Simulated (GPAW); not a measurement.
# Energy-loss spectra of Al at finite momentum

Wanted: the plasmon energy of Al and how it moves with q.

Program: GPAW 26.7.0. Level of theory: DFT, PBE, plane-wave PAW (GPAW data sets), scalar-relativistic, RPA, finite momentum transfer. Results are calculated unless marked as measured.

## 1. Starting point

The structure is cubic, space group Fm-3m (No. 225). The conventional cell has a = 4.050 Å, b = 4.050 Å, c = 4.050 Å, α = 90.00°, β = 90.00°, γ = 90.00°. Nearest to Al lie 12 Al at 2.86 Å.

## 2. Ground state

The self-consistent density comes first; it also tells whether there is a gap, which decides the occupations and the need for a Drude term.

This step: DFT, PBE, plane-wave PAW (GPAW data sets), scalar-relativistic, ground state (GPAW 26.7.0).

gs.py reads:

```python
from ase import Atoms
from ase.dft.bandgap import bandgap
from gpaw import GPAW, PW, FermiDirac

atoms = Atoms(['Al'],
              cell=[[0.000000000000, 2.024805000000, 2.024805000000],
                    [2.024805000000, 0.000000000000, 2.024805000000],
                    [2.024805000000, 2.024805000000, 0.000000000000]],
              scaled_positions=[[0.000000000000, 0.000000000000, 0.000000000000]],
              pbc=[True, True, True])
atoms.calc = GPAW(mode=PW(500), xc='PBE', kpts={'size': (11, 11, 11), 'gamma': True},
                  occupations=FermiDirac(0.05), maxiter=150, txt='gs.txt')
print('energy (eV)', atoms.get_potential_energy())
print('Fermi level (eV)', atoms.calc.get_fermi_level())
print('valence electrons', atoms.calc.get_number_of_electrons())
print('gap (eV)', bandgap(atoms.calc, output=None)[0])
print('direct gap (eV)', bandgap(atoms.calc, direct=True, output=None)[0])
atoms.calc.write('gs.gpw')
```

On the command line:

```sh
$ OMP_NUM_THREADS=1 python gs.py
```

Numbers of over 12 decimals in the logs are rounded to 6 here.

The program printed:

```text
__  _  _
 | _ |_)|_||  |
 |__||  | ||/\| - 26.7.0

Versions:
  Python: 3.12.14
  ASE:    3.29.0
  Numpy:  2.5.5
  Scipy:  1.18.1
  Libxc:  7.0.0

Input parameters:
  mode=PW(ecut=500.0),
  kpts=MonkhorstPack(size=(11, 11, 11), gamma=True),
  maxiter=150,
  occupations=Occupations(name='fermi-dirac', width=0.05, fixmagmom=False),
  xc=XC(name='PBE')

Diagonalizing LCAO Hamiltonian
Converting LCAO to pw mode

       Al

[...]
Fermi level: 7.112
Eigenvalues  # (at kpt = [0.000, 0.000, 0.000])
| band index |      eig [eV] | occ [0-2] |
|          0 |        -3.995 |     2.000 |
|          1 |        21.141 |     0.000 |
|          2 |        21.141 |     0.000 |
|          3 |        21.141 |     0.000 |

No gap
No difference between direct/indirect transitions

--- standard output ---
energy (eV) -3.745367
Fermi level (eV) 7.112470
valence electrons 3.0
gap (eV) 0.0
direct gap (eV) 0.0
[key lines of the parts left out:]
Converged in 7 steps
Free energy:      -3.747371
dipole moment: (-6.948269, -6.948269, -6.948269)  # |e|*Ang
```

The job ended after 3.3 s (1 thread of Arm Neoverse V1, shared host; peak memory 0.12 GiB).

Read-outs, printed or worked out from the files:

```
energy       : -3.745 eV
Fermi energy : 7.112 eV
electrons    : 3
```

There are states at the Fermi level within the smearing, so the occupations stay smeared.

## 3. Bands for the response

At the fixed density, many empty bands are solved on the mesh of the response, since the spectrum sums over them.

This step: DFT, PBE, plane-wave PAW (GPAW data sets), scalar-relativistic, bands at fixed density (GPAW 26.7.0).

nscf.py reads:

```python
from ase.dft.bandgap import bandgap
from gpaw import GPAW, FermiDirac

calc = GPAW('gs.gpw').fixed_density(kpts={'size': (20, 20, 20), 'gamma': True}, nbands=25, convergence={'bands': 19},
                                    occupations=FermiDirac(0.05), txt='nscf.txt')
print('gap (eV)', bandgap(calc, output=None)[0])
print('direct gap (eV)', bandgap(calc, direct=True, output=None)[0])
print('top band over the Fermi level (eV)', min(calc.get_eigenvalues(kpt=k)[18] for k in range(len(calc.get_ibz_k_points()))) - calc.get_fermi_level())
calc.write('full.gpw', mode='all')
```

On the command line:

```sh
$ OMP_NUM_THREADS=1 python nscf.py
```

The program printed:

```text
Diagonalizing LCAO Hamiltonian
Converting LCAO to pw mode
convergence criteria:
- Maximum integral of absolute [eigenst]ate change: 4e-08 eV^2 / valence electron
maximum number of iterations: 150

SCF iterations
|iter     |      energy | eigst |  dens |
|iter:   1||             | +3.98 |       |
|iter:   2||             | +2.15 |       |
|iter:   3||             | -0.47 |       |
|iter:   4||             | -2.28 |       |
|iter:   5||             | -4.31 |       |
|iter:   6||             | -5.81 |       |
|iter:   7||             | -6.80 |       |
|iter:   8||             | -7.57c|       |
SCF steps: 8
  __  _  _
 | _ |_)|_||  |
 |__||  | ||/\| - 26.7.0

Versions:
  Python: 3.12.14
  ASE:    3.29.0
  Numpy:  2.5.5
  Scipy:  1.18.1
  Libxc:  7.0.0

Input parameters:
  mode=PW(ecut=500.0),
  convergence={'bands': 19},
  gpts=array([15, 15, 15]),
  kpts=MonkhorstPack(size=(20, 20, 20), gamma=True),
  maxiter=150,
  nbands=25,
  occupations=Occupations(name='fermi-dirac', width=0.05, fixmagmom=False),
  parallel={},
  xc=XC(name='PBE')

--- standard output ---
gap (eV) 0.0
direct gap (eV) 0.0
top band over the Fermi level (eV) 41.991436
```

The job ended after 40 s (1 thread; peak memory 0.18 GiB).

## 4. Loss at finite momentum

At finite momentum transfer the loss function −Im 1/ε shows plasmons and single-particle transitions.

This step: DFT, PBE, plane-wave PAW (GPAW data sets), scalar-relativistic, RPA, finite momentum transfer (GPAW 26.7.0).

eels.py reads:

```python
import numpy as np
from gpaw.response.df import DielectricFunction

df = DielectricFunction('full.gpw', frequencies={'type': 'nonlinear', 'domega0': 0.03, 'omega2': 8},
                        ecut=60,
                        eta=0.2,
                        nbands=19,
                        txt='df.txt')
for i, q_c in enumerate([[0.0500000000, 0.0000000000, 0.0000000000], [0.1000000000, 0.0000000000, 0.0000000000], [0.1500000000, 0.0000000000, 0.0000000000], [0.2000000000, 0.0000000000, 0.0000000000], [0.2500000000, 0.0000000000, 0.0000000000], [0.3000000000, 0.0000000000, 0.0000000000], [0.3500000000, 0.0000000000, 0.0000000000]]):
    df.get_eels_spectrum(xc='RPA', q_c=np.array(q_c), filename=f'eels_{i}.csv')
```

On the command line:

```sh
$ OMP_NUM_THREADS=1 python eels.py
```

The program printed:

```text
Using integrator: PointIntegrator
NonLinearFrequencyDescriptor(from 0.000 to 67.159 eV, 501 points)
Nonperiodic BCs:  [False False False]
Using integrator: PointIntegrator
NonLinearFrequencyDescriptor(from 0.000 to 67.159 eV, 501 points)
Nonperiodic BCs:  [False False False]
Using integrator: PointIntegrator

Calculating chi0 body with:
    Ground state adapter containing:
    Number of spins: 1
    Number of kpoints: 8000
    Number of irreducible kpoints: 256
    Number of completely occupied states: 1
    Number of partially occupied states: 3

    Linear response parametrization:
    q_c: [0.05, 0.0, 0.0]
    Number of frequency points: 501
    Planewave cutoff: 60.0
    Number of bands: 19
    Number of planewaves: 15
    Broadening (eta): 0.2

Integrating chi0 body.

Symmetries of q_c:
    Direct symmetries (Uq -> q): 6
    Indirect symmetries (TUq -> q): 0
In total 6 allowed symmetries.

1540 groups of equivalent kpoints. 80.75% reduction.

Integral kind: spectral function
```

It took 74 s on 1 thread; peak memory 0.17 GiB.

Read-outs, printed or worked out from the files:

| Property | Result |
| --- | --- |
| centre of weight of the strongest loss peak in the window | 15.25 eV |

The loss function −Im 1/ε(q,E) has structure finer than the step of the table below, so its rows give means over 2.5 eV, whole bins alone (the curve runs from 0 to 36 eV). Peaks (eV: height): q = 0.13 Å⁻¹ 15.34: 16.5; q = 0.27 Å⁻¹ 15.44: 17.7; q = 0.40 Å⁻¹ 15.73: 16.2; q = 0.54 Å⁻¹ 16.03: 15.3; q = 0.67 Å⁻¹ 16.64: 13.1.

The momentum lies along (-0.58, 0.58, 0.58); sum at mesh points, not converged in k. The loss function −Im 1/ε(q,E) by energy loss; means over each step:

```csv
energy loss (eV),q = 0.13 Å⁻¹,q = 0.27 Å⁻¹,q = 0.40 Å⁻¹,q = 0.54 Å⁻¹,q = 0.67 Å⁻¹,q = 0.81 Å⁻¹,q = 0.94 Å⁻¹
2.5,0.0109,0.0174,0.0283,0.0356,0.0420,0.0475,0.0511
5.0,0.0218,0.0216,0.0331,0.0600,0.0789,0.0920,0.102
7.5,0.0435,0.0411,0.0380,0.0500,0.0982,0.130,0.151
10.0,0.101,0.0948,0.0857,0.0802,0.0891,0.167,0.222
12.5,0.462,0.434,0.357,0.285,0.227,0.198,0.269
15.0,7.50,7.18,6.60,5.00,2.30,0.966,0.557
17.5,0.836,1.06,1.52,2.88,5.19,5.88,4.98
20.0,0.160,0.176,0.202,0.250,0.346,0.569,1.32
22.5,0.0761,0.0795,0.0867,0.100,0.123,0.156,0.223
25.0,0.0463,0.0486,0.0537,0.0590,0.0669,0.0793,0.103
27.5,0.0331,0.0354,0.0384,0.0423,0.0475,0.0521,0.0561
30.0,0.0284,0.0286,0.0281,0.0270,0.0268,0.0290,0.0331
32.5,0.0209,0.0205,0.0210,0.0214,0.0216,0.0220,0.0239
```

## 5. Loss with ALDA

The adiabatic LDA kernel adds short-range exchange and correlation to the response; in crystals it binds no excitons.

This step: DFT, PBE, plane-wave PAW (GPAW data sets), scalar-relativistic, linear-response TDDFT with the ALDA kernel, finite momentum transfer (GPAW 26.7.0).

eels.py, as its differences from that of step 4:

```diff
@@ -9,2 +9,2 @@
 for i, q_c in enumerate([[0.0500000000, 0.0000000000, 0.0000000000], [0.1000000000, 0.0000000000, 0.0000000000], [0.1500000000, 0.0000000000, 0.0000000000], [0.2000000000, 0.0000000000, 0.0000000000], [0.2500000000, 0.0000000000, 0.0000000000], [0.3000000000, 0.0000000000, 0.0000000000], [0.3500000000, 0.0000000000, 0.0000000000]]):
-    df.get_eels_spectrum(xc='RPA', q_c=np.array(q_c), filename=f'eels_{i}.csv')
+    df.get_eels_spectrum(xc='ALDA', q_c=np.array(q_c), filename=f'eels_{i}.csv')
```

On the command line:

```sh
$ OMP_NUM_THREADS=1 python eels.py
```

The program printed:

```text
Using integrator: PointIntegrator
NonLinearFrequencyDescriptor(from 0.000 to 67.159 eV, 501 points)
Nonperiodic BCs:  [False False False]
Using integrator: PointIntegrator
NonLinearFrequencyDescriptor(from 0.000 to 67.159 eV, 501 points)
Nonperiodic BCs:  [False False False]
Using integrator: PointIntegrator

Calculating chi0 body with:
    Ground state adapter containing:
    Number of spins: 1
    Number of kpoints: 8000
    Number of irreducible kpoints: 256
    Number of completely occupied states: 1
    Number of partially occupied states: 3

    Linear response parametrization:
    q_c: [0.05, 0.0, 0.0]
    Number of frequency points: 501
    Planewave cutoff: 60.0
    Number of bands: 19
    Number of planewaves: 15
    Broadening (eta): 0.2

Integrating chi0 body.

Symmetries of q_c:
    Direct symmetries (Uq -> q): 6
    Indirect symmetries (TUq -> q): 0
In total 6 allowed symmetries.

1540 groups of equivalent kpoints. 80.75% reduction.

Integral kind: spectral function
```

Run time: 75 s. Hardware: 1 thread; peak memory 0.24 GiB.

The loss function −Im 1/ε(q,E) has structure finer than the step of the table below, so its rows give means over 1 eV, whole bins alone (the curve runs from 0 to 36 eV). Peaks (eV: height): q = 0.13 Å⁻¹ 15.3: 16.8; q = 0.27 Å⁻¹ 15.3: 18.0; q = 0.40 Å⁻¹ 15.6: 16.3; q = 0.54 Å⁻¹ 15.9: 15.6; q = 0.67 Å⁻¹ 16.3: 13.4.

The momentum lies along (-0.58, 0.58, 0.58); sum at mesh points, not converged in k. Loss function −Im 1/ε(q,E) against energy loss; means over each step:

```csv
energy loss (eV),q = 0.13 Å⁻¹,q = 0.27 Å⁻¹,q = 0.40 Å⁻¹,q = 0.54 Å⁻¹,q = 0.67 Å⁻¹,q = 0.81 Å⁻¹,q = 0.94 Å⁻¹
1,0.00528,0.00882,0.0124,0.0161,0.0183,0.0185,0.0180
2,0.00902,0.0171,0.0240,0.0303,0.0371,0.0437,0.0470
3,0.0126,0.0191,0.0342,0.0439,0.0528,0.0616,0.0700
4,0.0160,0.0178,0.0390,0.0586,0.0689,0.0787,0.0876
5,0.0221,0.0219,0.0340,0.0627,0.0890,0.105,0.113
6,0.0278,0.0265,0.0287,0.0648,0.0922,0.118,0.143
7,0.0358,0.0350,0.0340,0.0575,0.102,0.134,0.158
8,0.0491,0.0462,0.0429,0.0441,0.111,0.153,0.186
9,0.0641,0.0621,0.0576,0.0551,0.0996,0.178,0.218
10,0.0959,0.0902,0.0837,0.0829,0.0893,0.194,0.258
11,0.151,0.141,0.133,0.126,0.118,0.187,0.296
12,0.260,0.245,0.241,0.214,0.194,0.188,0.331
13,0.573,0.561,0.471,0.389,0.314,0.264,0.321
14,2.04,1.67,1.29,0.952,0.637,0.444,0.415
15,12.1,10.6,7.17,3.76,1.89,1.06,0.746
16,5.54,6.78,9.81,11.7,9.23,3.67,1.36
17,1.00,1.31,1.67,2.80,6.00,9.56,4.81
18,0.458,0.473,0.589,0.786,1.26,2.78,7.37
19,0.242,0.257,0.297,0.368,0.517,0.862,1.92
20,0.147,0.166,0.181,0.218,0.279,0.397,0.735
21,0.112,0.114,0.127,0.145,0.177,0.240,0.335
22,0.0849,0.0866,0.0953,0.108,0.132,0.162,0.232
23,0.0676,0.0716,0.0756,0.0874,0.100,0.123,0.154
24,0.0573,0.0584,0.0629,0.0695,0.0793,0.0920,0.117
25,0.0443,0.0475,0.0527,0.0563,0.0621,0.0732,0.0915
26,0.0375,0.0411,0.0442,0.0487,0.0548,0.0621,0.0710
27,0.0342,0.0356,0.0393,0.0425,0.0471,0.0535,0.0555
28,0.0307,0.0327,0.0339,0.0369,0.0394,0.0383,0.0440
29,0.0282,0.0289,0.0298,0.0300,0.0292,0.0325,0.0361
30,0.0263,0.0263,0.0252,0.0232,0.0242,0.0262,0.0303
31,0.0235,0.0221,0.0208,0.0211,0.0213,0.0228,0.0267
32,0.0200,0.0195,0.0197,0.0201,0.0206,0.0216,0.0221
33,0.0176,0.0181,0.0191,0.0203,0.0208,0.0202,0.0236
34,0.0188,0.0182,0.0191,0.0192,0.0186,0.0199,0.0212
35,0.0189,0.0195,0.0185,0.0180,0.0179,0.0184,0.0216
```

The centre of weight of the strongest loss peak stays at 15.3 eV, at about the same cost with the bands' step included (this step alone took 75 s, against 74 s).

## 6. Outcome

| Property | Result |
| --- | --- |
| centre of weight of the strongest loss peak in the window (loss at finite momentum, q = 0.13 per Å) | 15.3 eV |
| centre of weight of the strongest loss peak in the window (loss with ALDA, q = 0.13 per Å) | 15.3 eV |

The centre of weight of the loss peak changes by under 1 % in “loss with ALDA”. At q = 0.13 Å⁻¹ the loss function has distinct maxima near 15.3 eV. Loss at finite momentum: the centre of weight of the main loss peak, taken over the points above half height, moves from 15.3 eV at q = 0.13 Å⁻¹ to 18.1 eV at 0.94 Å⁻¹. Loss with ALDA: the centre of weight of the main loss peak, taken over the points above half height, moves from 15.3 eV at q = 0.13 Å⁻¹ to 17.7 eV at 0.94 Å⁻¹. Heights and fine structure depend on the k-mesh and the broadening typed. The window ends at 36 eV, and stronger loss can lie above it. 

[Machine, clock and banner lines and Python warnings are left out of the logs.]

[Logs are printed without paths, hosts, clocks, repeated set-up lines and the standing remarks that a program may print on its own settings, such as how far it seeks lower states.]

[Hosts, paths, dates, database ids (printed as entryN), source tags and the programs' standing remarks are cut or masked in the printed files.]
